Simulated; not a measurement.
# Bands by layer and vacuum level of trilayer T-ZrS2, part 2 of 2

How far below the vacuum do the levels of trilayer T-ZrS2 lie, and where along the normal do they sit?

DFT, LDA, plane-wave PAW, default files, scalar-relativistic.

So far, gap on the k-mesh (eV): step 2 (the crystal that the slab is cut from) 0.675.

## Step 4: Bands by layer (continued)

From the valence-band maximum. Table of planar mean, electrostatic potential by z:

z (Å), planar mean, electrostatic potential (eV) and a bar from the least value:
```
        0        6.3 ##############################
        1        6.3 ##############################
        2        6.3 ##############################
        3        6.3 ##############################
        4        6.3 ##############################
        5        6.3 ##############################
        6        6.2 ##############################
        7        4.1 ###########################
        8       -5.5 ############
        9      -10.8 ####
       10       -7.8 ########
       11       -4.7 #############
       12        4.6 ###########################
       13       -3.2 ###############
       14       -6.2 ###########
       15      -13.2 
       16       -6.1 ###########
       17        1.9 #######################
       18        2.1 ########################
       19       -6.0 ###########
       20      -13.0 
       21       -6.3 ###########
       22       -3.4 ###############
       23        5.7 #############################
       24        6.3 ##############################
       25        6.3 ##############################
       26        6.3 ##############################
       27        6.3 ##############################
       28        6.3 ##############################
       29        6.3 ##############################
```

The intensity has structure finer than the step of the table below, so its rows give means over 1 eV, whole bins alone (the curve runs from -28.9 to 1.45 eV). Peaks (eV: height): S K-beta -2.6: 99.9; S K-beta, E along x -2.7: 102; S K-beta, E along y -2.7: 102; S K-beta, E along z -2.3: 103; S L2,3 -11.7: 99.9.

Shapes are the site's partial DOS without matrix elements, which overweights lines from ligand s bands. The intensity by emission energy less the core level's binding energy, zero at the valence-band maximum; means over each step; values in % of the unpolarised maximum:

| emission energy less the core level's binding energy (eV) | S K-beta | S K-beta, E along x | S K-beta, E along y | S K-beta, E along z | S L2,3 | Zr L-beta2 |
| --- | --- | --- | --- | --- | --- | --- |
| -28 | 0.565 | 0.525 | 0.525 | 0.647 | 0.0850 | 0.519 |
| -27 | 2.43 | 2.42 | 2.42 | 2.46 | 1.14 | 0.861 |
| -26 | 1.15 | 1.25 | 1.25 | 0.959 | 0.249 | 0.690 |
| -25 | 0.240 | 0.251 | 0.251 | 0.219 | 0.0114 | 0.465 |
| -24 | 0.145 | 0.147 | 0.147 | 0.140 | 0.00944 | 0.427 |
| -23 | 0.126 | 0.126 | 0.126 | 0.124 | 0.0101 | 0.448 |
| -22 | 0.124 | 0.125 | 0.125 | 0.123 | 0.0116 | 0.495 |
| -21 | 0.130 | 0.130 | 0.130 | 0.130 | 0.0140 | 0.563 |
| -20 | 0.141 | 0.141 | 0.141 | 0.141 | 0.0175 | 0.654 |
| -19 | 0.156 | 0.156 | 0.156 | 0.157 | 0.0225 | 0.780 |
| -18 | 0.176 | 0.175 | 0.175 | 0.177 | 0.0304 | 0.957 |
| -17 | 0.202 | 0.200 | 0.200 | 0.204 | 0.0436 | 1.22 |
| -16 | 0.236 | 0.234 | 0.234 | 0.241 | 0.0681 | 1.66 |
| -15 | 0.285 | 0.280 | 0.280 | 0.295 | 0.125 | 2.51 |
| -14 | 0.380 | 0.365 | 0.365 | 0.412 | 0.623 | 4.58 |
| -13 | 0.760 | 0.683 | 0.683 | 0.913 | 12.6 | 11.2 |
| -12 | 1.54 | 1.25 | 1.25 | 2.14 | 74.7 | 22.8 |
| -11 | 1.19 | 0.941 | 0.941 | 1.70 | 40.9 | 17.6 |
| -10 | 0.856 | 0.824 | 0.824 | 0.921 | 0.929 | 8.01 |
| -9 | 1.08 | 1.08 | 1.08 | 1.07 | 0.173 | 5.60 |
| -8 | 1.57 | 1.58 | 1.58 | 1.54 | 0.0890 | 6.10 |
| -7 | 2.64 | 2.67 | 2.67 | 2.58 | 0.0578 | 8.90 |
| -6 | 6.43 | 6.47 | 6.47 | 6.35 | 0.0572 | 17.3 |
| -5 | 29.1 | 29.0 | 29.0 | 29.3 | 0.522 | 40.7 |
| -4 | 65.9 | 68.7 | 68.7 | 60.5 | 1.80 | 73.0 |
| -3 | 90.0 | 95.5 | 95.5 | 79.2 | 3.15 | 96.3 |
| -2 | 93.6 | 91.8 | 91.8 | 97.1 | 3.29 | 80.8 |
| -1 | 72.1 | 69.7 | 69.7 | 77.0 | 1.22 | 45.6 |
| 0 | 26.1 | 22.8 | 22.8 | 32.7 | 0.208 | 21.1 |

Sums over each group's atoms; left-over states aren't shared out by site. Site centres, by row:

| group | element | shell | occupied states | centre of occupied part (eV) | centre up to the window's top (eV) |
| --- | --- | --- | --- | --- | --- |
| layer 1 | S | 3s | 1.737 | -11.23 | -11.11 |
| layer 1 | S | 3p | 4.498 | -2.691 | -2.089 |
| layer 2 | Zr | 5s | 0.5511 | -8.815 | -7.241 |
| layer 2 | Zr | 4p | 5.843 | -26.79 | -26.79 |
| layer 2 | Zr | 4d | 2.844 | -4.2 | -0.02392 |
| layer 3 | S | 3s | 1.74 | -11.3 | -11.12 |
| layer 3 | S | 3p | 4.498 | -2.876 | -2.3 |
| middle | Zr | 5s | 0.5522 | -8.862 | -7.201 |
| middle | Zr | 4p | 5.842 | -26.78 | -26.78 |
| middle | Zr | 4d | 2.853 | -4.19 | -0.02924 |
| other layers | S | 3s | 6.953 | -11.28 | -11.11 |
| other layers | S | 3p | 17.98 | -2.833 | -2.242 |
| other layers | Zr | 5s | 0.5511 | -8.815 | -7.241 |
| other layers | Zr | 4p | 5.843 | -26.79 | -26.79 |
| other layers | Zr | 4d | 2.844 | -4.2 | -0.02392 |

Recipe: projected DOS times atomic cross section and asymmetry factor (linear light, 30° from the polarisation), occupied states only, Fermi edge at 300 K, a Lorentzian width of 0.05 eV growing by 0 eV per eV of binding energy, and a resolution of 0.1 eV. Each atom is damped by exp[−depth/(λ cos θ)], θ = 0° from the normal, λ from the universal curve. Curves are cut 10 eV under the photon energy, above any shell that the free atom's threshold puts out of reach, or at the lower edge of the window: 10.5 eV at 21.2 eV, 28.9 eV at 100 eV, 28.9 eV at 400 eV, 28.9 eV at 1486.7 eV and 28.9 eV at 9251.7 eV. A star in tables and legends marks shells that hold the states left over by the projection (0.6 % of the filled ones), a stand-in for orbitals that the files don't project on. Matrix elements of the solid and inelastic losses aren't modelled, nor non-dipole terms, which matter above 3 keV.

How the area divides among the shells (%):

| shell | 21.2 eV | 100 eV | 400 eV | 1486.7 eV | 9251.7 eV |
| --- | --- | --- | --- | --- | --- |
| S 3s | 0.0 | 25.8 | 17.3 | 18.0 | 24.5 |
| S 3p | 53.6 | 62.4 | 27.4 | 9.1 | 1.7 |
| Zr 5s | 0.0 | 0.5 | 0.4 | 0.6 | 2.2 |
| Zr 4p | 0.0 | 9.7 | 42.0 | 65.6 | 70.4 |
| Zr 4d | 46.2 | 1.5 | 12.7 | 6.5 | 1.0 |

Cross sections used, in Mb an electron:

| shell | 21.2 eV | 100 eV | 400 eV | 1486.7 eV | 9251.7 eV |
| --- | --- | --- | --- | --- | --- |
| S 3s | - | 0.12 | 0.013 | 9.8e-4 | 1.0e-5 |
| S 3p | 1.1 | 0.13 | 0.0092 | 2.5e-4 | 5.0e-7 |
| Zr 5s | 0.033 | 0.016 | 0.0021 | 2.2e-4 | 5.6e-6 |
| Zr 4p | - | 0.067 | 0.022 | 0.0024 | 2.3e-5 |
| Zr 4d | 5.5 | 0.029 | 0.015 | 5.6e-4 | 8.7e-7 |

Regions along c: top from 19.5 to 25.7 Å, middle from 12.6 to 17.0 Å.

States with weight above 0.08 nearest the zero at K of the zone, within the window kept, -5.0 to 4.4 eV (levels that the program groups as degenerate share a row):

| E (eV) | weight, total | weight, top | weight, middle |
| --- | --- | --- | --- |
| -2.35 | 1.00 | 0.23 | 0.39 |
| -2.26 | 2.00 | 0.51 | 0.63 |
| -2.11 | 2.00 | 0.58 | 0.23 |
| -1.95 | 2.00 | 0.28 | 0.83 |
| -1.86 | 1.00 | 0.26 | 0.06 |
| -1.48 | 1.00 | 0.11 | 0.46 |
| 2.28 | 1.00 | 0.18 | 0.53 |
| 2.35 | 1.00 | 0.41 | 0.00 |
| 2.41 | 1.00 | 0.22 | 0.46 |
| 2.80 | 2.00 | 0.40 | 0.94 |

States with weight above 0.08 nearest the zero at Γ of the zone, within the window kept, -5.0 to 4.4 eV (levels that the program groups as degenerate share a row):

| E (eV) | weight, total | weight, top | weight, middle |
| --- | --- | --- | --- |
| -2.00 | 1.00 | 0.22 | 0.29 |
| -1.01 | 1.00 | 0.28 | 0.10 |
| -0.32 | 2.00 | 0.20 | 1.18 |
| -0.14 | 2.00 | 0.54 | 0.01 |
| -0.04 | 2.00 | 0.34 | 0.71 |
| -0.03 | 1.00 | 0.16 | 0.40 |
| 1.42 | 2.00 | 0.34 | 1.15 |
| 1.46 | 2.00 | 0.82 | 0.00 |
| 1.49 | 2.00 | 0.48 | 0.83 |
| 2.20 | 1.00 | 0.22 | 0.33 |

States with weight above 0.08 nearest the zero at M of the zone, within the window kept, -5.0 to 4.4 eV (levels that the program groups as degenerate share a row):

| E (eV) | weight, total | weight, top | weight, middle |
| --- | --- | --- | --- |
| -2.37 | 1.00 | 0.13 | 0.39 |
| -2.08 | 1.00 | 0.25 | 0.30 |
| -1.43 | 1.00 | 0.29 | 0.10 |
| -1.37 | 1.00 | 0.16 | 0.50 |
| -1.08 | 1.00 | 0.29 | 0.02 |
| -0.87 | 1.00 | 0.15 | 0.43 |
| -0.79 | 1.00 | 0.17 | 0.38 |
| 0.63 | 1.00 | 0.21 | 0.42 |
| 0.74 | 1.00 | 0.32 | 0.03 |
| 0.78 | 1.00 | 0.14 | 0.45 |

The largest force component on a free atom is 0.117 eV/Å. The relaxation held a dispersion term that this run leaves out, so the two needn't agree; the term doesn't enter the levels.

## Step 5: Constant-energy maps

Analysers record intensity over the zone at fixed energy, so the same weights are taken on a square grid of wave vectors.

File input.yaml:

```yaml
crystal:
  lattice:
    - [3.5567890712, -3.0e-10, 0.0]
    - [-1.7783945353, 3.0802696917, 0.0]
    - [0.0, 0.0, 29.61564]
  atoms:
    - { symbol: S, position: [0.3333333333, 0.6666666667, 0.7319085573] }
    - { symbol: Zr, position: [0.0, 0.0, 0.682787764] }
    - { symbol: S, position: [0.6666666667, 0.3333333333, 0.6334956312] }
    - { symbol: S, position: [0.3333333333, 0.6666666667, 0.549201626] }
    - { symbol: Zr, position: [0.0, 0.0, 0.5] }
    - { symbol: S, position: [0.6666666667, 0.3333333333, 0.450798374] }
    - { symbol: S, position: [0.3333333333, 0.6666666667, 0.3665043688] }
    - { symbol: Zr, position: [0.0, 0.0, 0.317212236] }
    - { symbol: S, position: [0.6666666667, 0.3333333333, 0.2680914427] }
kpoints:
  mp_grid: { grid: [12, 12, 1] }
scf:
  occupations: { method: fermi_dirac, width: 0.02 }
  n_extra_bands: 11
hamiltonian:
  xc: lda
  pseudopotentials: { kind: paw }
output:
  forces: true
  write_potential: true
  volumetric_format: []
  eigenstates:
    kpoints:
      - [0.2986262, -0.2567206, 0.0]
      - [0.3687636, -0.2917893, 0.0]
      - [0.4389009, -0.326858, 0.0]
      - [-0.4909617, -0.3619267, 0.0]
      - [-0.4208243, -0.3969954, 0.0]
      - [-0.3506869, -0.4320641, 0.0]
      # [... 115 more points ...]
      - [-0.0701374, 0.0350687, 0.0]
      - [0.0, 0.0, 0.0]
    e_range: [-3.0, 1.5]
    unfold:
      supercell_matrix: [[1, 0, 0], [0, 1, 0], [0, 0, 1]]
      layers:
        axis: 3
        edges: [0.133028, 0.341859, 0.426232, 0.573768, 0.658141, 0.866971]
```

The run is started by

```console
$ dft run input.yaml --threads 4 --pin off --max-ram 12288MiB --backend cpu --events-out ev --progress --plain --runs-dir out
```

Wall time 23 s (4 threads of Intel Xeon Platinum 8488C (Sapphire Rapids), shared host); peak memory 1.4 GiB.

A(k, E = -0.30 eV), top over kx and ky. Zero: valence-band maximum; centre [0, 0, 0]; axes [1, 0, 0], [0, 1, 0].

Ten even steps from '0' (0.01 eV⁻¹) to '9' (2.66 eV⁻¹):
```
000000000000000000000
000000000000000000000
000000000000000000000
000000000000000000000
000000000000000000000
000000000000000000000
000000000020000000000
000000002101200000000
000000030010030000000
000000010595010000000
000000010656010000000
000000010595010000000
000000030010030000000
000000002101200000000
000000000020000000000
000000000000000000000
000000000000000000000
000000000000000000000
000000000000000000000
000000000000000000000
000000000000000000000
```
Columns: kx (Å⁻¹) from -1.24 to 1.24; rows upwards: ky (Å⁻¹) from -1.24 to 1.24.

A(k, E = -0.80 eV), top over kx and ky. Zero: valence-band maximum; centre [0, 0, 0]; axes [1, 0, 0], [0, 1, 0].

Values in eV⁻¹, 12 rows by 16 columns, each cell a mean:
```
0.75 0.35 0.11 0.03 0.03 0.03 0.20 0.92 0.92 0.20 0.03 0.03 0.03 0.11 0.35 0.75
1.00 0.57 0.06 0.03 0.02 0.03 0.14 0.88 0.88 0.14 0.03 0.02 0.03 0.06 0.57 1.00
0.57 0.45 0.32 0.07 0.04 0.06 0.28 0.53 0.53 0.28 0.06 0.04 0.07 0.32 0.45 0.57
0.70 0.94 1.18 0.79 0.46 0.73 0.85 0.55 0.55 0.85 0.73 0.46 0.79 1.18 0.94 0.70
0.06 0.09 0.35 0.85 0.47 0.83 0.92 1.08 1.08 0.92 0.83 0.47 0.85 0.35 0.09 0.06
0.02 0.03 0.05 0.49 1.00 0.89 1.02 0.93 0.93 1.02 0.89 1.00 0.49 0.05 0.03 0.02
0.02 0.03 0.05 0.49 1.00 0.89 1.02 0.93 0.93 1.02 0.89 1.00 0.49 0.05 0.03 0.02
0.06 0.09 0.35 0.85 0.47 0.83 0.92 1.08 1.08 0.92 0.83 0.47 0.85 0.35 0.09 0.06
0.70 0.94 1.18 0.79 0.46 0.73 0.85 0.55 0.55 0.85 0.73 0.46 0.79 1.18 0.94 0.70
0.57 0.45 0.32 0.07 0.04 0.06 0.28 0.53 0.53 0.28 0.06 0.04 0.07 0.32 0.45 0.57
1.00 0.57 0.06 0.03 0.02 0.03 0.14 0.88 0.88 0.14 0.03 0.02 0.03 0.06 0.57 1.00
0.75 0.35 0.11 0.03 0.03 0.03 0.20 0.92 0.92 0.20 0.03 0.03 0.03 0.11 0.35 0.75
```
Columns: kx (Å⁻¹) from -1.24 to 1.24; rows upwards: ky (Å⁻¹) from -1.24 to 1.24.

Levels are drawn here with a half width of 0.05 eV, so heights of A(k,E) don't compare between steps with other widths.

In the map at -0.30 eV the intensity peaks 0.12 Å⁻¹ from the map's centre (the map runs past the first zone), and 3 % of the points pass 30 % of that peak; the grid step of 0.12 Å⁻¹ is coarse against sharp contours.

## Step 6: Outcome

```yaml
ionisation_potential: 6.32 eV
electron_affinity_kohn_sham: 5.70 eV
zr_4d_centre_of_the_filled_part_above_minus_10_ev_from_the_plotted_curve_middle: -2.88 eV
```

**Reading.** The valence top of trilayer T-ZrS2 lies 6.32 eV below the vacuum and the lowest empty level 5.70 eV. The gap on the path is indirect, from a point between K and Γ to M. At 21.2 eV the valence spectrum has its highest listed peaks within 10.1 eV at 0.9 eV (S 3p), 1.3 eV (S 3p), 2.7 eV (Zr 4d), 3.6 eV (Zr 4d) and 4.3 eV (Zr 4d). At 1486.7 eV the valence spectrum has its highest listed peaks within 13 eV at 2.7 eV (mixed, Zr 4d leading), 11.5 eV (S 3s) and 11.8 eV (S 3s), and the deeper Zr 4p line at 26.8 eV is higher still (without the spin–orbit splitting that a measurement shows). The shell named is the one with most of the intensity, cross sections included, not always the one with most states there. The affinity uses the Kohn–Sham gap, which is too small, so the true affinity is lower and the true ionisation potential usually higher.

[Logs are printed without paths, hosts, clocks, repeated set-up lines and the standing remarks that a program may print on its own settings, such as how far it seeks lower states.]

[Hosts, paths, dates, database ids (printed as entryN), source tags and the programs' standing remarks are cut or masked in the printed files.]

[Maps of the electrostatic potential energy from the program leave out the sawtooth potential of an applied field or a dipole correction, so their vacuum need not be flat; work functions include it.]
